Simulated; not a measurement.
# From LDA to G0W0: LiTaO3 (R3c)

How far does one-shot GW move the LDA gap of LiTaO3 (R3c)?

Calculated with an electronic-structure code; LDA, then G0W0 on it, plane waves, PAW.

### 1. The structure

It takes space group R3c (No. 161, trigonal). The conventional cell has a = 5.154 Å, b = 5.154 Å, c = 13.783 Å, α = 90.00°, β = 90.00°, γ = 120.00°. Nearest to Li lie 6 O at 2.04 to 2.31 Å. Nearest to Ta lie 6 O at 1.91 to 2.07 Å. Nearest to O lie 2 Ta at 1.91 to 2.07 Å and 2 Li at 2.04 to 2.31 Å. Farther neighbours and most contacts between anions are not listed.

The cell and positions come from the Crystallography Open Database and are kept as given unless a step says otherwise. Spin-orbit coupling is left out unless a step names it. The default PAW set here is soft_2. Its files were made with PBE.

### 2. The LDA band structure

Levels along a band path and on the mesh show where this functional puts the band edges.

This step: DFT, LDA, plane waves, PAW.

input.yaml reads:

```yaml
crystal:
  lattice:
    - [2.577, 1.4878316437, 4.5943333333]
    - [-2.577, 1.4878316437, 4.5943333333]
    - [0.0, -2.9756632874, 4.5943333333]
  atoms:
    - { symbol: Li, position: [0.2808, 0.2808, 0.2808] }
    - { symbol: Li, position: [0.7808, 0.7808, 0.7808] }
    - { symbol: Ta, position: [0.0009, 0.0009, 0.0009] }
    - { symbol: Ta, position: [0.5009, 0.5009, 0.5009] }
    - { symbol: O, position: [0.11927, 0.3637, 0.72643] }
    - { symbol: O, position: [0.72643, 0.11927, 0.3637] }
    - { symbol: O, position: [0.3637, 0.72643, 0.11927] }
    - { symbol: O, position: [0.22643, 0.8637, 0.61927] }
    - { symbol: O, position: [0.8637, 0.61927, 0.22643] }
    - { symbol: O, position: [0.61927, 0.22643, 0.8637] }
kpoints:
  mp_grid: { grid: [6, 6, 6] }
  band_path:
    path:
      - [[0.0, 0.0, 0.0], [-0.5, -0.5, -0.5], [-0.5, -0.23658182, -0.76341818]]
      - [[-0.23658182, 0.23658182, -0.5], [0.0, 0.0, -0.5], [0.0, 0.0, 0.0], [0.0, 0.36829091, -0.36829091]]
      - [[-0.36829091, 0.0, -0.63170909], [-0.5, 0.0, -0.5], [0.0, 0.0, 0.0]]
    npoints: 10
hamiltonian:
  xc: lda
scf:
  occupations: { method: fermi_dirac, width: 0.02 }
  n_extra_bands: 7
output:
  eigenvalues: true
  write_density: true
  write_potential: true
  elf: true
  volumetric_format: npy
```

Command:

```
$ dft run input.yaml --threads 3 --pin off --max-ram 92160MiB --backend cuda --events-out ev --progress --plain --runs-dir out --devices 1 --max-vram 13GiB  # rebuilt from the run's record
```

Numbers of over 12 decimals in the logs are rounded to 6 here.

Output:

```text
scf.n_extra_bands = 7 over 34 filled bands (N_el = 68.0): the run solves 41 bands
GPUs: using 1 of 1 available (devices: 1).
Engine: dft, x86_64-unknown-linux-gnu
Pseudopotentials: kind: paw
Pseudopotential: Li, paw, valence charge 3, recommended cutoff 420 eV (normal), Li.paw
Pseudopotential: Ta, paw, valence charge 13, recommended cutoff 420 eV (normal), Ta.paw
Pseudopotential: O, paw, valence charge 6, recommended cutoff 420 eV (normal), O.paw
Functional definition: SPW92
  exchange = slater_x
  correlation = pw_c
device memory: the entry about to start is reckoned to put 2.3 GiB on a device that reports 61.4 GiB free (of which the cap on the GPU budget leaves the run 13.0 GiB)
GPU FFT provider: cuFFT
GPU libraries: cuBLAS 13.8.2, cuFFT 12.4.0, cuSOLVER 12.3.4
Crystal: 10 atoms, lattice volume = 105.692 Å³
Basis set: ecut = 420 eV, 2079 PW (Γ)
Bands: 41, of which v1, the nominal top of the filled ones, is band 34 counted from 1 (33 counted from 0)
Symmetry: 6 space group operations
Space group: R3c (ITA 161), of the structure as read, at distance tolerance 4.7e-5 Å
k-points: 32 of 216 (time reversal used)
Non-local potential: Li, projectors of the file, l = 0: 3, l = 1: 2, l = 2: 1
Non-local potential: Ta, projectors of the file, l = 0: 3, l = 1: 2, l = 2: 2, l = 3: 1
Non-local potential: O, projectors of the file, l = 0: 2, l = 1: 2, l = 2: 1
PAW form: soft (Blöchl's): semilocal exchange-correlation on the pseudo side does not see the compensation charge
PAW frozen core: Ta, regenerated for the run's functional, and the local potential with it (the file was generated under x = pbe(κ = 0.804, μ = 0.219515), c = pbe(β = 0.066725))
PAW frozen core: O, regenerated for the run's functional, and the local potential with it (the file was generated under x = pbe(κ = 0.804, μ = 0.219515), c = pbe(β = 0.066725))
PAW one-centre angular grid: Li, 110 points (default); XC on 64 Gauss nodes
PAW one-centre angular grid: Ta, 590 points (default); XC on 64 Gauss nodes
PAW one-centre angular grid: O, 110 points (default); XC on 64 Gauss nodes
Initial density: superposition of atomic densities (neutral atoms: chi_scale 0, normalization atom), corrected by the library's trained network
Initial wavefunctions: pseudopotential atomic-orbital guess
GPU buffer pool allocated for 64000 grid points (all kernels)
GPU transforms: local potential and band sums: pruned to the plane-wave sphere, on 40×40×40
Functional: x = slater, c = lda
SCF iter   1: F=—  HF=-23112.874933 eV  |F-HF|=—  |Δ(HF+E_count)|=         —  Δρ=2.06e-2  dr2=4.30e-1  ethr=1.77e-3  ⟨swp⟩=7.1  Hψ=5853  notcnv=0
preconditioner: auto → Resta (q_TF=auto, 2.535 Å⁻¹)  ε∞=6.1  [insulator: Δε(μ)=3.482 eV  Ē_g=11.037 eV  σ=0.020 eV  W_gap=1.00  n_scr=26 (ndim 8)  ℏωp=25.0 eV  f_vac=0.018  D(μ)=0.00/eV (n_scr^D=0)  ε∞_Penn≈6.1]
SCF iter   2: F=—  HF=-23112.772767 eV  |F-HF|=—  |Δ(HF+E_count)|=   1.02e-1  Δρ=6.21e-3  dr2=1.78e-2  ethr=6.33e-4  ⟨swp⟩=2.5  Hψ=2355  notcnv=0  defer=32
SCF iter   3: F=—  HF=-23112.767240 eV  |F-HF|=—  |Δ(HF+E_count)|=   5.53e-3  Δρ=2.36e-3  dr2=3.07e-3  ethr=2.62e-5  ⟨swp⟩=2.0  Hψ=2193  notcnv=0  defer=32
SCF iter   4: F=—  HF=-23112.766177 eV  |F-HF|=—  |Δ(HF+E_count)|=   1.06e-3  Δρ=4.83e-4  dr2=2.12e-4  ethr=4.51e-6  ⟨swp⟩=2.1  Hψ=1405  notcnv=0  defer=32
SCF iter   5: F=—  HF=-23112.765877 eV  |F-HF|=—  |Δ(HF+E_count)|=   3.00e-4  Δρ=7.57e-5  dr2=7.42e-6  ethr=3.12e-7  ⟨swp⟩=2.0  Hψ=1759  notcnv=0  defer=32
SCF iter   6: F=—  HF=-23112.766031 eV  |F-HF|=—  |Δ(HF+E_count)|=   1.54e-4  Δρ=1.73e-5  dr2=4.57e-7  ethr=1.09e-8  ⟨swp⟩=2.4  Hψ=2047  notcnv=0  defer=32
SCF iter   7: F=-23112.766031 eV  HF=-23112.766031 eV  |F-HF|=3.03e-9  |Δ(HF+E_count)|=   1.01e-9  Δρ=4.16e-6  dr2=1.83e-8  ethr=1.47e-10  ⟨swp⟩=8.2  Hψ=3757  notcnv=0
SCF 1 converged in 7 iterations: F = -23112.766031 eV  dr2 = 1.83e-8
  greatest PAW one-centre occupation: 1.000 electrons in one spin orbital (limit 2), on the Ta atom at site 3 (counted from 0), in its partial waves of l = 0
device memory: the entry about to start is reckoned to put 2.4 GiB on a device that reports 57.9 GiB free (of which the cap on the GPU budget leaves the run 13.0 GiB)
NSCF: frozen V_eff on 73 k-points
SCF converged after 7 iterations
Free energy (F): -23112.766031 eV
Harris-Foulkes:  -23112.766031 eV  (|F-HF|=3.03e-9)
Internal energy: -23112.766031 eV  (E = F + TS)
E sigma→0 (E₀):  -23112.766031 eV
Fermi energy:    9.211547 eV
--- Per-component energies (eV) ---
  E_band       = -607.173829
  E_kinetic    = 1816.851738
  E_local      = -4002.343802  (includes V_loc(G=0)·N_el)
  E_nonlocal   = 273.767224
  E_hartree    = 1389.490501
  E_xc         = -888.485712
  E_vxc        = -993.340719  (∫ρ·V_xc dr)
  E_paw        = -17218.735818  (= ΣΔE_a)
  E_vpaw       = -481.106751  (= ΣTr[D̂ρ^β])
  E_aug_tail   = 0.015459  (compensation charges beyond the density's cutoff)
  E_ewald      = -4484.424955
  E_core_change = 1.099334  (= ΣΔE_core)
  E_smearing   = -0.000000  (= −TS)
  E_closure    = -0.000000  (closes the sum)
  Σ components = -23112.766031   (vs F -23112.766031, Δ=0.00e0)
--- Band table (eV; the first three rows and the last of 32) ---
  k-point 0: bands = [... 30 lower, 6.8224, 6.9412, 7.2943, 7.2943, 11.0900, 11.0900, 11.4428, 13.1786, ... 3 higher]
  k-point 1: bands = [... 30 lower, 6.9317, 6.9933, 7.1624, 7.2319, 11.2240, 11.2476, 11.5927, 13.1882, ... 3 higher]
  k-point 2: bands = [... 30 lower, 6.8825, 6.9760, 7.1032, 7.2094, 11.5233, 11.6498, 12.1027, 12.8286, ... 3 higher]
  k-point 31: bands = [... 30 lower, 7.0102, 7.0102, 7.0102, 7.0102, 12.4671, 12.4671, 12.7705, 12.7705, ... 3 higher]
```

Run time: 8.1 s. Hardware: 1 × NVIDIA H100 80GB HBM3 (shared by 6 runs) with 3 threads of AMD EPYC 7R13 (Zen 3), shared host; peak memory 0.96 GiB; 9.2 s of CPU time.

Numbers from this step:

| Property | Result |
| --- | --- |
| filled bands | 34 |
| gap | 3.775 eV |
| valence top at | k = (-0.150, -0.150, -0.150) |
| conduction bottom at | Γ |
| least direct gap | 3.796 eV |

Over mesh and path the gap is 3.775 eV, from k = (-0.150, -0.150, -0.150) to k = Γ. The least direct gap found is 3.796 eV, at k = Γ.

The electronic bands at the labelled points (eV, zero at the top of the highest nominally filled band):

```csv
point,band 31,band 32,band 33,band 34,band 35,band 36,band 37,band 38
Γ,-0.49,-0.37,-0.02,-0.02,3.77,3.77,4.13,5.86
halfway,-0.54,-0.54,-0.03,-0.03,4.40,4.40,4.44,5.96
T,-0.30,-0.30,-0.30,-0.30,5.15,5.15,5.46,5.46
halfway,-0.59,-0.59,-0.30,-0.30,4.74,4.74,5.33,5.33
H2,-0.69,-0.69,-0.32,-0.32,4.34,4.34,5.20,5.20
jump to H0,-0.69,-0.69,-0.32,-0.32,4.34,4.34,5.20,5.20
halfway,-0.48,-0.48,-0.22,-0.22,4.33,4.33,5.26,5.26
L,-0.36,-0.36,-0.25,-0.25,4.57,4.57,5.25,5.25
halfway,-0.41,-0.36,-0.19,-0.08,4.05,4.09,4.51,5.76
Γ,-0.49,-0.37,-0.02,-0.02,3.77,3.77,4.13,5.86
halfway,-0.46,-0.35,-0.30,-0.04,4.11,4.38,4.53,5.45
S0,-0.84,-0.53,-0.44,-0.16,3.98,4.51,5.18,5.24
jump to S2,-0.84,-0.53,-0.44,-0.16,3.98,4.51,5.18,5.24
halfway,-0.85,-0.65,-0.41,-0.21,3.85,4.50,5.14,5.20
F,-0.87,-0.58,-0.44,-0.27,3.84,4.49,5.10,5.17
halfway,-0.58,-0.41,-0.21,-0.11,3.86,4.50,4.69,5.30
Γ,-0.49,-0.37,-0.02,-0.02,3.77,3.77,4.13,5.86
```

Electrostatic potential energy in the ac plane of the conventional cell at fractional y = 0.000, with atoms of Li and Ta and O within 0.2 Å of it. With pseudopotentials it is smooth inside the atoms' cores, unlike the true potential.

Ten even steps from '_' (-46 eV) to '@' (14 eV), each cell a mean:
```
__..++##**##@@@@@@@@@@##--__
++**##==..::##@@@@@@@@%%##**
@@@@@@##++**@@@@@@@@@@@@@@@@
@@@@@@@@@@@@@@@@@@@@@@@@@@@@
@@@@@@@@@@@@@@%%++**%%@@@@@@
##%%@@@@@@@@@@==....++@@@@##
--**%%@@@@@@@@%%++++%%@@##==
**##@@@@@@@@@@@@@@@@@@@@%%**
@@@@@@##**##@@@@@@@@@@@@@@@@
%%@@##--..--%%@@@@@@@@@@@@%%
--++##**++##@@@@@@@@@@%%**==
__..++%%@@@@@@@@@@@@@@**::__
__..++%%@@@@@@@@%%******--__
++**%%@@@@@@@@@@==..::**##**
@@@@@@@@@@@@@@@@##****@@@@@@
@@@@@@@@@@@@@@@@@@@@@@@@@@@@
@@@@@@@@##++**@@@@@@@@@@@@@@
##%%@@%%::__::%%@@@@@@@@@@##
--**%%@@**++**@@@@@@@@@@##==
**##@@@@@@@@@@@@@@@@@@@@%%**
@@@@@@@@@@@@@@@@%%****%%@@@@
%%@@@@@@@@@@@@@@++....++@@%%
--++##@@@@@@@@@@%%**++##**==
__..++%%@@@@@@@@@@@@%%**::__
```
Columns run along a (5.2 Å; values clipped at the 3rd and 97th percentile), rows up along c (13.8 Å), edges of the conventional cell, whose origin can differ from the input's. Atoms in or near the plane, at fractional coordinates: Li at (0.00, 0.72), Li at (0.00, 0.22), Ta at (0.00, 0.00), Ta at (0.00, 0.50), O at (0.37, 0.26), O at (0.28, 0.60), O at (0.62, 0.76), O at (0.68, 0.10).

ELF in the ac plane of the conventional cell at fractional y = 0.000, with atoms of Li and Ta and O within 0.2 Å of it. It is the smooth field of the valence electrons, not physical close to the nuclei.

Ten even steps from '0' (0.01) to '9' (0.95), each cell a mean:
```
56367862000156
32586784001113
02577762000000
00133212331000
00000147777410
30000268568612
95000147777318
41133212332003
02687752000000
03776784000000
43477762000024
36423210232265
56300015787455
32110027867733
00000014777730
00012321233200
00367775200000
30487477400002
94168775200018
41013321233203
00000014778730
00000026866851
43100004777534
36313210232265
```
Columns run along a (5.2 Å), rows up along c (13.8 Å), edges of the conventional cell, whose origin can differ from the input's. Atoms in or near the plane, at fractional coordinates: Li at (0.00, 0.72), Li at (0.00, 0.22), Ta at (0.00, 0.00), Ta at (0.00, 0.50), O at (0.37, 0.26), O at (0.28, 0.60), O at (0.62, 0.76), O at (0.68, 0.10).

### 3. G0W0 on the 4×4×4 mesh

G0W0 replaces the xc potential by a self-energy built once from the orbitals of the start. Levels are corrected in the window of bands that the input names, at points of the mesh.

This step: G0W0 on LDA, plane waves, PAW.

input.yaml, the sections that differ from step 2:

```yaml
kpoints:
  mp_grid: { grid: [4, 4, 4] }
scf:
  occupations: { method: fixed }
gw:
  n_empty_bands: 579
  ecut_chi: 180.0
  qp_bands: [v3, c3]
  qp_kpoints: band_edges
  screening: { model: contour_deformation }
# crystal, hamiltonian: as in step 2
# output: removed
```

Output:

```text
GPUs: using 1 of 1 available (devices: 1).
[...]
GPU FFT provider: cuFFT
GPU libraries: cuBLAS 13.8.2, cuFFT 12.4.0, cuSOLVER 12.3.4
Crystal: 10 atoms, lattice volume = 105.692 Å³
Basis set: ecut = 420 eV, 2079 PW (Γ)
Bands: 44, of which v1, the nominal top of the filled ones, is band 34 counted from 1 (33 counted from 0)
Symmetry: 6 space group operations
[...]
k-points: 13 of 64 (time reversal used)
[...]
GPU buffer pool allocated for 64000 grid points (all kernels)
[...]
SCF iter   1: F=—  HF=-23112.874648 eV  |F-HF|=—  |Δ(HF+E_count)|=         —  Δρ=2.06e-2  dr2=4.28e-1  ethr=1.77e-3  ⟨swp⟩=5.0  Hψ=2098  notcnv=0  defer=94
[...]
SCF iter   7: F=-23112.765762 eV  HF=-23112.765762 eV  |F-HF|=3.69e-9  |Δ(HF+E_count)|=   1.04e-8  Δρ=3.45e-6  dr2=1.50e-8  ethr=1.47e-10  ⟨swp⟩=11.5  Hψ=2108  notcnv=0
SCF 1 converged in 7 iterations: F = -23112.765762 eV  dr2 = 1.50e-8
[...]
NSCF: frozen V_eff on 13 k-points
the band table was solved once the SCF had ended and its energy, with any forces and stress, was formed, with the checks that follow a solve (2313 applications of the Hamiltonian). They found nothing against the state; the energy, forces and stress were not computed again (output.eigenvalues in the input reference)
[...]
G₀W₀ screening: q 1/13
[... further progress lines ...]
[...]
SCF converged after 7 iterations
Free energy (F): -23112.765762 eV
[...]
Internal energy: -23112.765762 eV  (E = F + TS)
E sigma→0 (E₀):  -23112.765762 eV
Fermi energy:    7.294415 eV
[...]
--- Band table (eV; the first three rows and the last of 13) ---
  k-point 0: bands = [... 30 lower, 6.8225, 6.9414, 7.2944, 7.2944, 11.0898, 11.0898, 11.4427, 13.1785, ... 6 higher]
  k-point 1: bands = [... 30 lower, 6.9021, 6.9575, 7.1213, 7.2350, 11.3689, 11.4055, 11.8225, 13.0758, ... 6 higher]
  k-point 2: bands = [... 30 lower, 6.9593, 6.9593, 7.0670, 7.0670, 11.8889, 11.8889, 12.5634, 12.5634, ... 6 higher]
  k-point 12: bands = [... 30 lower, 7.0103, 7.0103, 7.0103, 7.0103, 12.4670, 12.4670, 12.7704, 12.7704, ... 6 higher]
--- G₀W₀: contour deformation, 6 samples at zero and on the imaginary axis and 1 off it, 64 q-points, 579 empty bands' worth ---
  eigenvalues of the whole cell's RPA ε∞ on this k-mesh (on a slab, of 1 + 4πα/V) = 4.9107, 4.9107, 5.0094; static W/v taken at q = 0 is 0.202342
  bands read: the sum over 613 bands ends inside a degenerate multiplet in 4 slots, whose members it reads at an even weight; the widest, k=12: bands 611 to 614 (counted from 1) at 3/4 each
  gw.qp_kpoints: band_edges: 13 of 13 stored k-points solved, in 1 pass; an edge of the gap read off the rows below is read off those points alone
    ik  band        ε_KS         Σx   Σc(E_QP)       V_xc       Z   E_QP_lin       E_QP  E_QP is
     0    32      6.9414   -25.9067     4.1350   -21.1475  0.7465     6.3113     6.3172  root
     0    33      7.2944   -25.9467     4.3523   -20.9754  0.7411     6.6695     6.6754  root
     0    34      7.2944   -25.9467     4.3523   -20.9754  0.7411     6.6695     6.6754  root
     0    35     11.0898   -13.6322    -4.8433   -19.5949  0.7952    12.2242    12.2092  root
     0    36     11.0898   -13.6322    -4.8433   -19.5949  0.7952    12.2242    12.2092  root
     0    37     11.4427   -13.9396    -4.7671   -19.8054  0.7894    12.5565    12.5413  root
     1    32      6.9575   -25.7371     4.3762   -20.7092  0.7406     6.2989     6.3058  root
     1    33      7.1213   -25.5795     4.3981   -20.5486  0.7379     6.4821     6.4886  root
     1    34      7.2350   -25.8763     4.3747   -20.8800  0.7397     6.6074     6.6134  root
     1    35     11.3689   -13.9412    -4.8400   -19.8989  0.7909    12.5021    12.4865  root
     1    36     11.4055   -13.7379    -4.8445   -19.7040  0.7912    12.5429    12.5272  root
     1    37     11.8225   -14.2656    -4.8959   -20.2942  0.7838    12.9728    12.9552  root
     2    32      6.9593   -25.8393     4.4387   -20.7445  0.7400     6.2962     6.3032  root
     2    33      7.0670   -25.6513     4.4123   -20.6020  0.7375     6.4235     6.4302  root
     2    34      7.0670   -25.6513     4.4123   -20.6020  0.7375     6.4235     6.4302  root
     2    35     11.8889   -14.0525    -4.9307   -20.1147  0.7837    13.0380    13.0204  root
     2    36     11.8889   -14.0525    -4.9307   -20.1147  0.7837    13.0380    13.0204  root
     2    37     12.5634   -14.4875    -5.0274   -20.6722  0.7733    13.7420    13.7207  root
     3    32      6.9063   -25.6519     4.3927   -20.6175  0.7387     6.2578     6.2646  root
     3    33      7.1032   -25.9659     4.3015   -21.0408  0.7418     6.4736     6.4796  root
     3    34      7.2051   -25.8072     4.4485   -20.7266  0.7383     6.5667     6.5731  root
     3    35     11.1790   -13.8018    -4.8172   -19.7318  0.7935    12.3068    12.2918  root
     3    36     11.8142   -14.2741    -4.8175   -20.2197  0.7831    12.9597    12.9423  root
     3    37     12.0017   -14.5551    -4.8492   -20.5386  0.7801    13.1537    13.1359  root
     4    32      6.8159   -25.5462     4.3500   -20.5480  0.7393     6.1608     6.1678  root
     4    33      6.9602   -25.7592     4.3316   -20.7877  0.7408     6.3137     6.3203  root
     4    34      7.1597   -25.8267     4.4257   -20.7676  0.7391     6.5199     6.5263  root
     4    35     11.3061   -13.7914    -4.8343   -19.7424  0.7925    12.4380    12.4227  root
     4    36     11.8572   -14.1098    -4.8018   -20.0371  0.7834    12.9995    12.9825  root
     4    37     12.4898   -14.7240    -5.0198   -20.9058  0.7726    13.6730    13.6517  root
     5    32      6.9617   -25.7451     4.4207   -20.6744  0.7394     6.3049     6.3117  root
     5    33      7.0490   -25.7420     4.4052   -20.6980  0.7385     6.4036     6.4102  root
     5    34      7.2065   -25.8324     4.3882   -20.8177  0.7388     6.5739     6.5801  root
     5    35     11.6202   -14.2964    -4.6992   -20.1055  0.7853    12.7459    12.7300  root
     5    36     11.8706   -14.0770    -4.8843   -20.0889  0.7838    13.0154    12.9981  root
     5    37     12.0874   -14.3492    -4.9725   -20.4667  0.7799    13.2514    13.2324  root
     6    32      6.7310   -25.5170     4.2259   -20.6487  0.7409     6.0818     6.0886  root
     6    33      6.8757   -26.2090     4.3047   -21.2570  0.7450     6.2218     6.2283  root
     6    34      7.0449   -25.5436     4.4611   -20.4523  0.7367     6.4081     6.4147  root
     6    35     11.1558   -13.8060    -4.8451   -19.7650  0.7937    12.2848    12.2698  root
[...]
11    32      6.6180   -26.1277     4.3227   -21.1416  0.7453     5.9476     5.9546  root
    11    33      6.9922   -25.6516     4.4192   -20.5883  0.7382     6.3412     6.3481  root
    11    34      6.9922   -25.6516     4.4192   -20.5883  0.7382     6.3412     6.3481  root
    11    35     11.6868   -14.2725    -4.7657   -20.1562  0.7849    12.8211    12.8047  root
    11    36     11.6868   -14.2725    -4.7657   -20.1562  0.7849    12.8211    12.8047  root
    11    37     12.5156   -14.7124    -5.0461   -20.9357  0.7728    13.7147    13.6928  root
    12    32      7.0103   -25.6352     4.4100   -20.5837  0.7380     6.3621     6.3689  root
    12    33      7.0103   -25.6352     4.4100   -20.5837  0.7380     6.3621     6.3689  root
    12    34      7.0103   -25.6352     4.4100   -20.5837  0.7380     6.3621     6.3689  root
    12    35     12.4670   -13.8299    -5.1378   -20.1026  0.7777    13.6219    13.6018  root
    12    36     12.4670   -13.8299    -5.1378   -20.1026  0.7777    13.6219    13.6018  root
    12    37     12.7704   -15.0356    -5.1859   -21.4110  0.7665    13.9844    13.9598  root
```

The job ended after 72 s (1 × NVIDIA H100 80GB HBM3 (shared by 6 runs) with 3 threads; peak memory 2.1 GiB; 2.1 min of CPU time).

This step gave:

- bands summed: 613
- RPA ε∞ on this mesh (eigenvalues): 4.911, 4.911, 5.009
- plane waves in the screening matrix: 563
- q-points in the mesh: 64
- G0W0 gap over the corrected points: 5.534 eV
- k of the valence top: 0, 0, 0
- k of the conduction bottom: 0, 0, 0
- starting gap on the mesh: 3.795 eV
- Z at the valence top: 0.7411
- Z at the conduction bottom: 0.7952
- least direct G0W0 gap over the corrected points: 5.534 eV

Over all 13 irreducible mesh points the G0W0 gap is 5.534 eV, direct, at k = Γ. The LDA gap of this run on the mesh is 3.795 eV. The two states that bound the G0W0 gap lie that far apart at the start, so the correction of the gap is 5.534 − 3.795 = +1.739 eV. The start of this run differs from the step before in mesh (6×6×6 and 4×4×4).

Labels follow the order of the start: v1 is the top filled band, c1 the lowest empty one; levels that stay degenerate share a row, the window can cut a multiplet, doubted levels are not marked in this list, bands outside the window were not corrected, and the list may be a part of the corrected levels. The levels before and after the correction (eV, zero at the valence-band top of each column):

```csv
,conduction bottom,valence top
Kohn-Sham,3.80,0.00
G0W0,5.53,0.00
```

```csv
,level,occupation,energy (eV)
Kohn-Sham,Γ v3,2,-0.353
Kohn-Sham,Γ v2-v1,2,0.000
Kohn-Sham,Γ c1-c2,0,3.795
Kohn-Sham,Γ c3,0,4.148
G0W0,Γ v3,2,-0.358
G0W0,Γ v2-v1,2,0.000
G0W0,Γ c1-c2,0,5.534
G0W0,Γ c3,0,5.866
```

The parts of the quasiparticle energy for the two states that bound the G0W0 gap, in eV on the run's own scale (QP = start + Σx + Σc − Vxc, with Σc at the quasiparticle energy):

```csv
edge,k,band,start,Σx,Σc,Vxc,Z,QP
valence top,Γ,33,7.294,−25.947,4.352,−20.975,0.741,6.675
conduction bottom,Γ,35,11.090,−13.632,−4.843,−19.595,0.795,12.209
```

(Part 1 of 2 ends here.)

[Paths, hosts, dates, memory and timing lines, banners, echoed tables and standing remarks are left out of the program output.]

[Logs are printed without paths, hosts, clocks, repeated set-up lines and the standing remarks that a program may print on its own settings, such as how far it seeks lower states.]

[Runs of the session that timed out or met a known fault of the program may be left out.]

[Cells called generated may have been cut or substituted from an entry of the Crystallography Open Database or the Materials Project.]

[Hosts, paths, dates, database ids (printed as entryN), source tags and the programs' standing remarks are cut or masked in the printed files.]

[Where an RPA ε∞ is given, it is that of the G0W0 mesh and is not shown converged in it. Names of k-points follow the symmetry that the program found, which can be lower than the space group named. Band edges on a path are those of the sampled points; other points can move an edge, and change direct to indirect where valleys lie close.]

[Hybrid gaps are those of their k-mesh and are not shown converged in it.]
